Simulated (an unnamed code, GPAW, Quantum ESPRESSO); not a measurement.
# Bands by layer and vacuum level of trilayer P, part 5 of 8

Wanted: the bands by layer, the work function or ionisation potential, and valence spectra of trilayer P.

unnamed code, Quantum ESPRESSO 7.5 and GPAW 26.7.0; DFT, LDA, plane-wave PAW, default files, scalar-relativistic (the session's first sound run).

So far, work function, upper face (eV): step 3 (relaxation, LDA) 4.45; step 4 (bands by layer, LDA) 4.50; step 6 (Quantum ESPRESSO: planar potential) 4.51.

### Step 7. Projected DOS and spectra

Level of this step: DFT, LDA, plane waves, ultrasoft GBRV pseudopotentials, scalar-relativistic (Quantum ESPRESSO).

projwfc.x splits the states by atom and shell, which the spectra need, since each shell has its own cross section.

projwfc.in reads:

```
&projwfc
  prefix = 'pes'
  outdir = './tmp'
  filpdos = 'pes'
  ngauss = 0
  degauss = 0.00882
  DeltaE = 0.05
  Emin = -26.71
  Emax = 15.29
/
```

Run with:

```console
$ OMP_NUM_THREADS=1 mpirun -n 4 projwfc.x -in projwfc.in > projwfc.out
```

The log of the run:

```text
[banner, memory and clock lines left out]
Program PROJWFC v.7.5 starts

          URL

     ./tmp/pes.save/

     IMPORTANT: XC functional enforced from input :
     Exchange-correlation= PZ
                           (   1   1   0   0   0   0   0)
     Any further DFT definition will be discarded
     Please, verify this is what you really want

     negative rho (up, down):  3.314E-04 0.000E+00

     Gaussian broadening (read from input): ngauss,degauss=   0    0.008820

     Calling projwave ....
     one sub-group per band group will be used

     linear algebra parallelized on   4 procs

  Problem Sizes
  natomwfc =           48
  nx       =           24
  nbnd     =           42
  nkstot   =           25
  npwx     =         2580
  nkb      =          216

     Atomic states used for projection
     (read from pseudopotential files):

     state #   1: atom   1 (P  ), wfc  1 (l=0 m= 1)
     state #   2: atom   1 (P  ), wfc  2 (l=1 m= 1)
     state #   3: atom   1 (P  ), wfc  2 (l=1 m= 2)
     state #   4: atom   1 (P  ), wfc  2 (l=1 m= 3)
     state #   5: atom   2 (P  ), wfc  1 (l=0 m= 1)
     state #   6: atom   2 (P  ), wfc  2 (l=1 m= 1)
     state #   7: atom   2 (P  ), wfc  2 (l=1 m= 2)
     state #   8: atom   2 (P  ), wfc  2 (l=1 m= 3)
     state #   9: atom   3 (P  ), wfc  1 (l=0 m= 1)
     state #  10: atom   3 (P  ), wfc  2 (l=1 m= 1)
     state #  11: atom   3 (P  ), wfc  2 (l=1 m= 2)
     state #  12: atom   3 (P  ), wfc  2 (l=1 m= 3)
     state #  13: atom   4 (P  ), wfc  1 (l=0 m= 1)
     state #  14: atom   4 (P  ), wfc  2 (l=1 m= 1)
     state #  15: atom   4 (P  ), wfc  2 (l=1 m= 2)
     state #  16: atom   4 (P  ), wfc  2 (l=1 m= 3)
[...]
state #  41: atom  11 (P  ), wfc  1 (l=0 m= 1)
     state #  42: atom  11 (P  ), wfc  2 (l=1 m= 1)
     state #  43: atom  11 (P  ), wfc  2 (l=1 m= 2)
     state #  44: atom  11 (P  ), wfc  2 (l=1 m= 3)
     state #  45: atom  12 (P  ), wfc  1 (l=0 m= 1)
     state #  46: atom  12 (P  ), wfc  2 (l=1 m= 1)
     state #  47: atom  12 (P  ), wfc  2 (l=1 m= 2)
     state #  48: atom  12 (P  ), wfc  2 (l=1 m= 3)

 k =   0.0000000000  0.0000000000  0.0000000000
==== e(   1) =   -13.31617 eV ====
     psi = 0.139*[#  17]+0.139*[#  21]+0.139*[#  25]+0.139*[#  29]+0.061*[#   9]
          +0.061*[#  13]+0.061*[#  33]+0.061*[#  37]+0.034*[#   1]+0.034*[#   5]
          +0.034*[#  41]+0.034*[#  45]+0.007*[#  18]+0.007*[#  22]+0.007*[#  26]
          +0.007*[#  30]+0.007*[#   2]+0.007*[#   6]+0.007*[#  42]+0.007*[#  46]
          +0.001*[#  19]+0.001*[#  23]+0.001*[#  27]+0.001*[#  31]
    |psi|^2 = 0.999
==== e(   2) =   -13.07552 eV ====
     psi = 0.114*[#   9]+0.114*[#  13]+0.114*[#  33]+0.114*[#  37]+0.100*[#   1]
          +0.100*[#   5]+0.100*[#  41]+0.100*[#  45]+0.013*[#   2]+0.013*[#   6]
          +0.013*[#  42]+0.013*[#  46]+0.011*[#  10]+0.011*[#  14]+0.011*[#  34]
          +0.011*[#  38]+0.006*[#  18]+0.006*[#  22]+0.006*[#  26]+0.006*[#  30]
          +0.003*[#  17]+0.003*[#  21]+0.003*[#  25]+0.003*[#  29]+0.001*[#  11]
          +0.001*[#  15]+0.001*[#  35]+0.001*[#  39]
    |psi|^2 = 0.998
==== e(   3) =   -12.86932 eV ====
     psi = 0.073*[#  17]+0.073*[#  21]+0.073*[#  25]+0.073*[#  29]+0.072*[#   1]
          +0.072*[#   5]+0.072*[#  41]+0.072*[#  45]+0.053*[#   9]+0.053*[#  13]
          +0.053*[#  33]+0.053*[#  37]+0.022*[#  10]+0.022*[#  14]+0.022*[#  34]
          +0.022*[#  38]+0.020*[#  18]+0.020*[#  22]+0.020*[#  26]+0.020*[#  30]
          +0.007*[#   2]+0.007*[#   6]+0.007*[#  42]+0.007*[#  46]+0.001*[#  19]
          +0.001*[#  23]+0.001*[#  27]+0.001*[#  31]
    |psi|^2 = 0.998
==== e(   4) =   -10.67676 eV ====
     psi = 0.106*[#  17]+0.106*[#  21]+0.106*[#  25]+0.106*[#  29]+0.056*[#   1]
          +0.056*[#   5]+0.056*[#  41]+0.056*[#  45]+0.027*[#   9]+0.027*[#  13]
          +0.027*[#  33]+0.027*[#  37]+0.026*[#  10]+0.026*[#  14]+0.026*[#  34]
          +0.026*[#  38]+0.023*[#  18]+0.023*[#  22]+0.023*[#  26]+0.023*[#  30]
          +0.005*[#  19]+0.005*[#  23]+0.005*[#  27]+0.005*[#  31]+0.002*[#   3]
          +0.002*[#   7]+0.002*[#  43]+0.002*[#  47]+0.002*[#   2]+0.002*[#   6]
[...]
+0.001*[#  39]
    |psi|^2 = 0.996
==== e(   5) =   -10.03637 eV ====
     psi = 0.107*[#   1]+0.107*[#   5]+0.107*[#  41]+0.107*[#  45]+0.094*[#   9]
[...]
+0.002*[#  25]+0.002*[#  29]
    |psi|^2 = 0.995
==== e(   6) =    -9.52983 eV ====
     psi = 0.092*[#  17]+0.092*[#  21]+0.092*[#  25]+0.092*[#  29]+0.069*[#   9]
[...]
+0.003*[#  26]+0.003*[#  30]
    |psi|^2 = 0.993
==== e(   7) =    -4.98548 eV ====
     psi = 0.118*[#  17]+0.118*[#  21]+0.118*[#  25]+0.118*[#  29]+0.041*[#   9]
[...]
+0.004*[#  47]
    |psi|^2 = 0.987
==== e(   8) =    -4.90501 eV ====
     psi = 0.098*[#   9]+0.098*[#  13]+0.098*[#  33]+0.098*[#  37]+0.091*[#   1]
[...]
+0.010*[#   3]+0.010*[#   7]+0.010*[#  43]+0.010*[#  47]
    |psi|^2 = 0.988
==== e(   9) =    -4.85070 eV ====
     psi = 0.072*[#  17]+0.072*[#  21]+0.072*[#  25]+0.072*[#  29]+0.059*[#   1]
[...]
+0.005*[#  39]
    |psi|^2 = 0.989
==== e(  10) =    -4.51852 eV ====
     psi = 0.117*[#  18]+0.117*[#  22]+0.117*[#  26]+0.117*[#  30]+0.071*[#  10]
[...]
+0.003*[#  23]+0.003*[#  27]+0.003*[#  31]
    |psi|^2 = 0.988
==== e(  11) =    -3.58795 eV ====
     psi = 0.089*[#  10]+0.089*[#  14]+0.089*[#  34]+0.089*[#  38]+0.076*[#   2]
[...]
+0.004*[#  37]
    |psi|^2 = 0.982
==== e(  12) =    -2.69112 eV ====
     psi = 0.085*[#  11]+0.085*[#  15]+0.085*[#  35]+0.085*[#  39]+0.075*[#   2]
[...]
+0.005*[#  29]
    |psi|^2 = 0.981
==== e(  13) =    -2.23826 eV ====
     psi = 0.123*[#  11]+0.123*[#  15]+0.123*[#  35]+0.123*[#  39]+0.088*[#   3]
[...]
+0.001*[#  29]+0.002*[#  31]
    |psi|^2 = 0.986
==== e(  14) =    -2.01249 eV ====
     psi = 0.185*[#  19]+0.185*[#  23]+0.185*[#  27]+0.185*[#  31]+0.019*[#   2]
[...]
+0.007*[#   7]+0.007*[#  43]+0.007*[#  47]
    |psi|^2 = 0.982
==== e(  15) =    -1.80559 eV ====
     psi = 0.121*[#   3]+0.121*[#   7]+0.121*[#  43]+0.121*[#  47]+0.037*[#  11]
[...]
+0.007*[#  21]+0.007*[#  25]+0.007*[#  29]
    |psi|^2 = 0.977
==== e(  16) =    -1.76401 eV ====
     psi = 0.156*[#  20]+0.156*[#  24]+0.156*[#  28]+0.156*[#  32]+0.060*[#  12]
[...]
+0.031*[#  44]+0.031*[#  48]
    |psi|^2 = 0.987
[...]
+0.004*[#  28]+0.004*[#  32]
[...]
+0.069*[#  36]+0.069*[#  40]
[...]
+0.001*[#  46]
[...]
+0.001*[#  27]+0.001*[#  31]
[...]
+0.005*[#  39]
[...]
+0.032*[#  36]+0.032*[#  40]
[...]
+0.002*[#  14]+0.002*[#  34]+0.002*[#  38]
[...]
+0.001*[#  14]+0.001*[#  34]+0.001*[#  38]
[...]
+0.002*[#  26]+0.002*[#  30]
[...]
+0.003*[#  28]+0.003*[#  32]
[...]
+0.064*[#  44]+0.064*[#  48]
[...]
+0.001*[#  47]
[...]
+0.006*[#  25]+0.006*[#  29]
[...]
+0.002*[#  27]+0.002*[#  31]
[...]
+0.008*[#  33]+0.008*[#  37]
[...]
+0.002*[#  39]
[...]
+0.003*[#  26]+0.003*[#  30]
[...]
+0.004*[#  33]+0.004*[#  37]
[...]
+0.003*[#  30]
[...]
+0.007*[#  18]+0.007*[#  22]+0.007*[#  26]+0.007*[#  30]
[...]
psi = 0.001*[#   2]+0.001*[#   6]+0.001*[#  42]+0.001*[#  46]
[...]
k =   0.0000000000  0.1401876543  0.0000000000
[...]
+0.001*[#  31]
[...]
+0.001*[#  39]
[...]
+0.001*[#  15]+0.001*[#  35]+0.001*[#  39]
[...]
+0.003*[#  18]+0.003*[#  22]+0.003*[#  26]+0.003*[#  30]
[...]
+0.002*[#  24]+0.002*[#  28]+0.002*[#  32]
[...]
+0.003*[#  23]+0.003*[#  27]+0.003*[#  31]
[...]
+0.004*[#  29]
[...]
+0.003*[#  47]
[...]
+0.007*[#  13]+0.007*[#  33]+0.007*[#  37]
[...]
+0.001*[#  31]
[...]
+0.006*[#  21]+0.006*[#  25]+0.006*[#  29]
[...]
+0.001*[#  11]+0.001*[#  15]+0.001*[#  35]+0.001*[#  39]
[...]
+0.003*[#  14]+0.003*[#  34]+0.003*[#  38]
[...]
+0.001*[#  14]+0.001*[#  34]+0.001*[#  38]
[...]
+0.002*[#  46]
[...]
+0.002*[#  18]+0.002*[#  22]+0.002*[#  26]+0.002*[#  30]
[...]
+0.001*[#  14]+0.001*[#  34]+0.001*[#  38]
[...]
+0.003*[#   1]+0.003*[#   5]+0.003*[#  41]+0.003*[#  45]
[...]
+0.001*[#  10]+0.001*[#  14]+0.001*[#  34]+0.001*[#  38]
[...]
+0.001*[#  34]+0.001*[#  38]+0.001*[#  42]+0.001*[#  46]
[...]
+0.004*[#   9]+0.004*[#  13]+0.004*[#  33]+0.004*[#  37]
[...]
k =   0.0000000000  0.2803753085  0.0000000000
[...]
+0.001*[#  39]+0.001*[#  42]+0.001*[#  46]
[...]
+0.003*[#  18]+0.003*[#  22]+0.003*[#  26]+0.003*[#  30]
[...]
+0.002*[#   9]+0.002*[#  13]+0.002*[#  33]+0.002*[#  37]
[...]
+0.004*[#  17]+0.004*[#  21]+0.004*[#  25]+0.004*[#  29]
[...]
+0.001*[#  19]+0.001*[#  23]+0.001*[#  27]+0.001*[#  31]
[...]
+0.001*[#  36]+0.001*[#  40]
[...]
+0.006*[#   1]+0.006*[#   5]+0.006*[#  41]+0.006*[#  45]
[...]
+0.002*[#  33]+0.002*[#  37]
[...]
+0.001*[#  27]+0.001*[#  31]
[...]
+0.003*[#  18]+0.003*[#  22]+0.003*[#  26]+0.003*[#  30]
[...]
+0.004*[#  26]+0.004*[#  30]
[...]
+0.002*[#  34]+0.002*[#  38]
[...]
+0.001*[#  34]+0.001*[#  38]
[...]
k =   0.0000000000  0.4205629628  0.0000000000
[...]
+0.005*[#  42]+0.005*[#  46]
[...]
+0.006*[#  46]
[...]
+0.001*[#  38]
[...]
+0.007*[#  46]
[...]
+0.002*[#  31]
[...]
+0.001*[#  29]
[...]
+0.001*[#  37]
[...]
+0.001*[#  25]+0.001*[#  29]
[...]
+0.001*[#  48]
[...]
+0.001*[#  40]
[...]
+0.047*[#   6]+0.047*[#  42]+0.
[... cut ...]
#   1]+0.009*[#   5]+0.009*[#  41]
[...]
+0.004*[#   9]+0.004*[#  13]+0.004*[#  33]+0.004*[#  37]
[...]
+0.004*[#   9]+0.004*[#  13]+0.004*[#  33]+0.004*[#  37]
[...]
k =  -0.5000000000  0.2803753085  0.0000000000
[...]
+0.001*[#   4]+0.001*[#   8]+0.001*[#  44]+0.001*[#  48]
[...]
+0.001*[#   4]+0.001*[#   8]+0.001*[#  44]+0.001*[#  48]
[...]
+0.002*[#  24]+0.002*[#  28]+0.002*[#  32]
[...]
+0.002*[#  24]+0.002*[#  28]+0.002*[#  32]
[...]
+0.001*[#  16]+0.001*[#  36]+0.001*[#  40]
[...]
+0.001*[#  16]+0.001*[#  36]+0.001*[#  40]
[...]
+0.002*[#   8]+0.002*[#  44]+0.002*[#  48]
[...]
+0.002*[#   8]+0.002*[#  44]+0.002*[#  48]
[...]
|psi|^2 = 0.992
==== e(  10) =    -6.18747 eV ====
     psi = 0.073*[#   9]+0.073*[#  13]+0.073*[#  33]+0.073*[#  37]+0.072*[#   1]
[...]
|psi|^2 = 0.992
==== e(  11) =    -5.71276 eV ====
     psi = 0.068*[#  17]+0.068*[#  21]+0.068*[#  25]+0.068*[#  29]+0.048*[#   9]
[...]
+0.003*[#   8]+0.003*[#  44]+0.003*[#  48]
    |psi|^2 = 0.990
==== e(  12) =    -5.71276 eV ====
     psi = 0.068*[#  17]+0.068*[#  21]+0.068*[#  25]+0.068*[#  29]+0.048*[#   9]
[...]
+0.003*[#   8]+0.003*[#  44]+0.003*[#  48]
    |psi|^2 = 0.990
==== e(  13) =    -3.51372 eV ====
     psi = 0.092*[#  20]+0.092*[#  24]+0.092*[#  28]+0.092*[#  32]+0.042*[#  19]
[...]
+0.002*[#  26]+0.002*[#  30]+0.002*[#  34]+0.002*[#  38]
    |psi|^2 = 0.986
==== e(  14) =    -3.51372 eV ====
     psi = 0.092*[#  20]+0.092*[#  24]+0.092*[#  28]+0.092*[#  32]+0.042*[#  19]
[...]
+0.002*[#  26]+0.002*[#  30]+0.002*[#  34]+0.002*[#  38]
    |psi|^2 = 0.986
==== e(  15) =    -3.30161 eV ====
     psi = 0.088*[#  12]+0.088*[#  16]+0.088*[#  36]+0.088*[#  40]+0.044*[#  11]
[...]
+0.002*[#  17]+0.002*[#  21]+0.002*[#  25]+0.002*[#  29]
    |psi|^2 = 0.984
==== e(  16) =    -3.30161 eV ====
     psi = 0.088*[#  12]+0.088*[#  16]+0.088*[#  36]+0.088*[#  40]+0.044*[#  11]
          +0.044*[#  15]+0.044*[#  35]+0.044*[#  39]+0.038*[#   4]+0.038*[#   8]
          +0.038*[#  44]+0.038*[#  48]+0.016*[#  20]+0.016*[#  24]+0.016*[#  28]
          +0.016*[#  32]+0.015*[#   3]+0.015*[#   7]+0.015*[#  43]+0.015*[#  47]
          +0.013*[#   1]+0.013*[#   5]+0.013*[#  41]+0.013*[#  45]+0.013*[#  19]
          +0.013*[#  23]+0.013*[#  27]+0.013*[#  31]+0.010*[#   9]+0.010*[#  13]
          +0.010*[#  33]+0.010*[#  37]+0.004*[#  18]+0.004*[#  22]+0.004*[#  26]
          +0.004*[#  30]+0.003*[#  10]+0.003*[#  14]+0.003*[#  34]+0.003*[#  38]
          +0.002*[#  17]+0.002*[#  21]+0.002*[#  25]+0.002*[#  29]
    |psi|^2 = 0.984
==== e(  17) =    -3.09905 eV ====
     psi = 0.091*[#   4]+0.091*[#   8]+0.091*[#  44]+0.091*[#  48]+0.053*[#   3]
          +0.053*[#   7]+0.053*[#  43]+0.053*[#  47]+0.035*[#  20]+0.035*[#  24]
          +0.035*[#  28]+0.035*[#  32]+0.019*[#  19]+0.019*[#  23]+0.0
```

Numbers from this step:

* share of occupied states in no projected shell: 0.0173 of the occupied states in the window
* DOS at the Fermi level: 2.547 states/eV/cell

This run's widths, added to any smearing of the DOS itself: Gaussian 0.1 eV, Lorentzian 0.05 eV. Intensity against binding energy, zero at the Fermi level; values in % of the maximum within 13 eV:

| binding energy (eV) | 21.2 eV | 60 eV | 1486.7 eV | 5950 eV |
| --- | --- | --- | --- | --- |
| -1 | 0.310 | 0.340 | 0.213 | 0.153 |
| 0 | 12.8 | 13.8 | 8.72 | 6.27 |
| 1 | 65.1 | 71.1 | 43.4 | 30.9 |
| 2 | 48.3 | 50.8 | 30.8 | 21.2 |
| 3 | 88.2 | 87.6 | 45.7 | 26.8 |
| 4 | 69.2 | 71.0 | 37.6 | 23.1 |
| 5 | 70.5 | 73.2 | 41.6 | 27.3 |
| 6 | 72.3 | 70.4 | 36.9 | 21.3 |
| 7 | 57.7 | 61.2 | 37.9 | 26.6 |
| 8 | 16.8 | 21.7 | 21.9 | 20.1 |
| 9 | 23.8 | 44.1 | 52.7 | 53.0 |
| 10 | 37.9 | 69.1 | 80.5 | 80.6 |
| 11 | 12.6 | 22.8 | 27.4 | 27.4 |
| 12 | - | 34.9 | 44.8 | 46.2 |
| 13 | - | 65.1 | 86.7 | 90.4 |
| 14 | - | 24.8 | 32.4 | 33.5 |
| 15 | - | 26.8 | 34.1 | 35.2 |
| 16 | - | 24.1 | 34.3 | 36.3 |

Spectra as before, but with a recipe of its own (widths, and in some runs the light), which changes peak heights and what is resolved: Gaussian 0.1 eV, Lorentzian 0.05 eV plus 0 times the binding energy, unpolarised light, analyser at 60°, emission 0° from the normal, Fermi edge at 300 K; some photon energies differ too.

(Part 5 of 8 ends here.)

[Logs are printed without paths, hosts, clocks, repeated set-up lines and the standing remarks that a program may print on its own settings, such as how far it seeks lower states.]

[Hosts, paths, dates, database ids (printed as entryN), source tags and the programs' standing remarks are cut or masked in the printed files.]

[Maps of the electrostatic potential energy from the unnamed code leave out the sawtooth potential of an applied field or a dipole correction, so their vacuum need not be flat; work functions include it.]
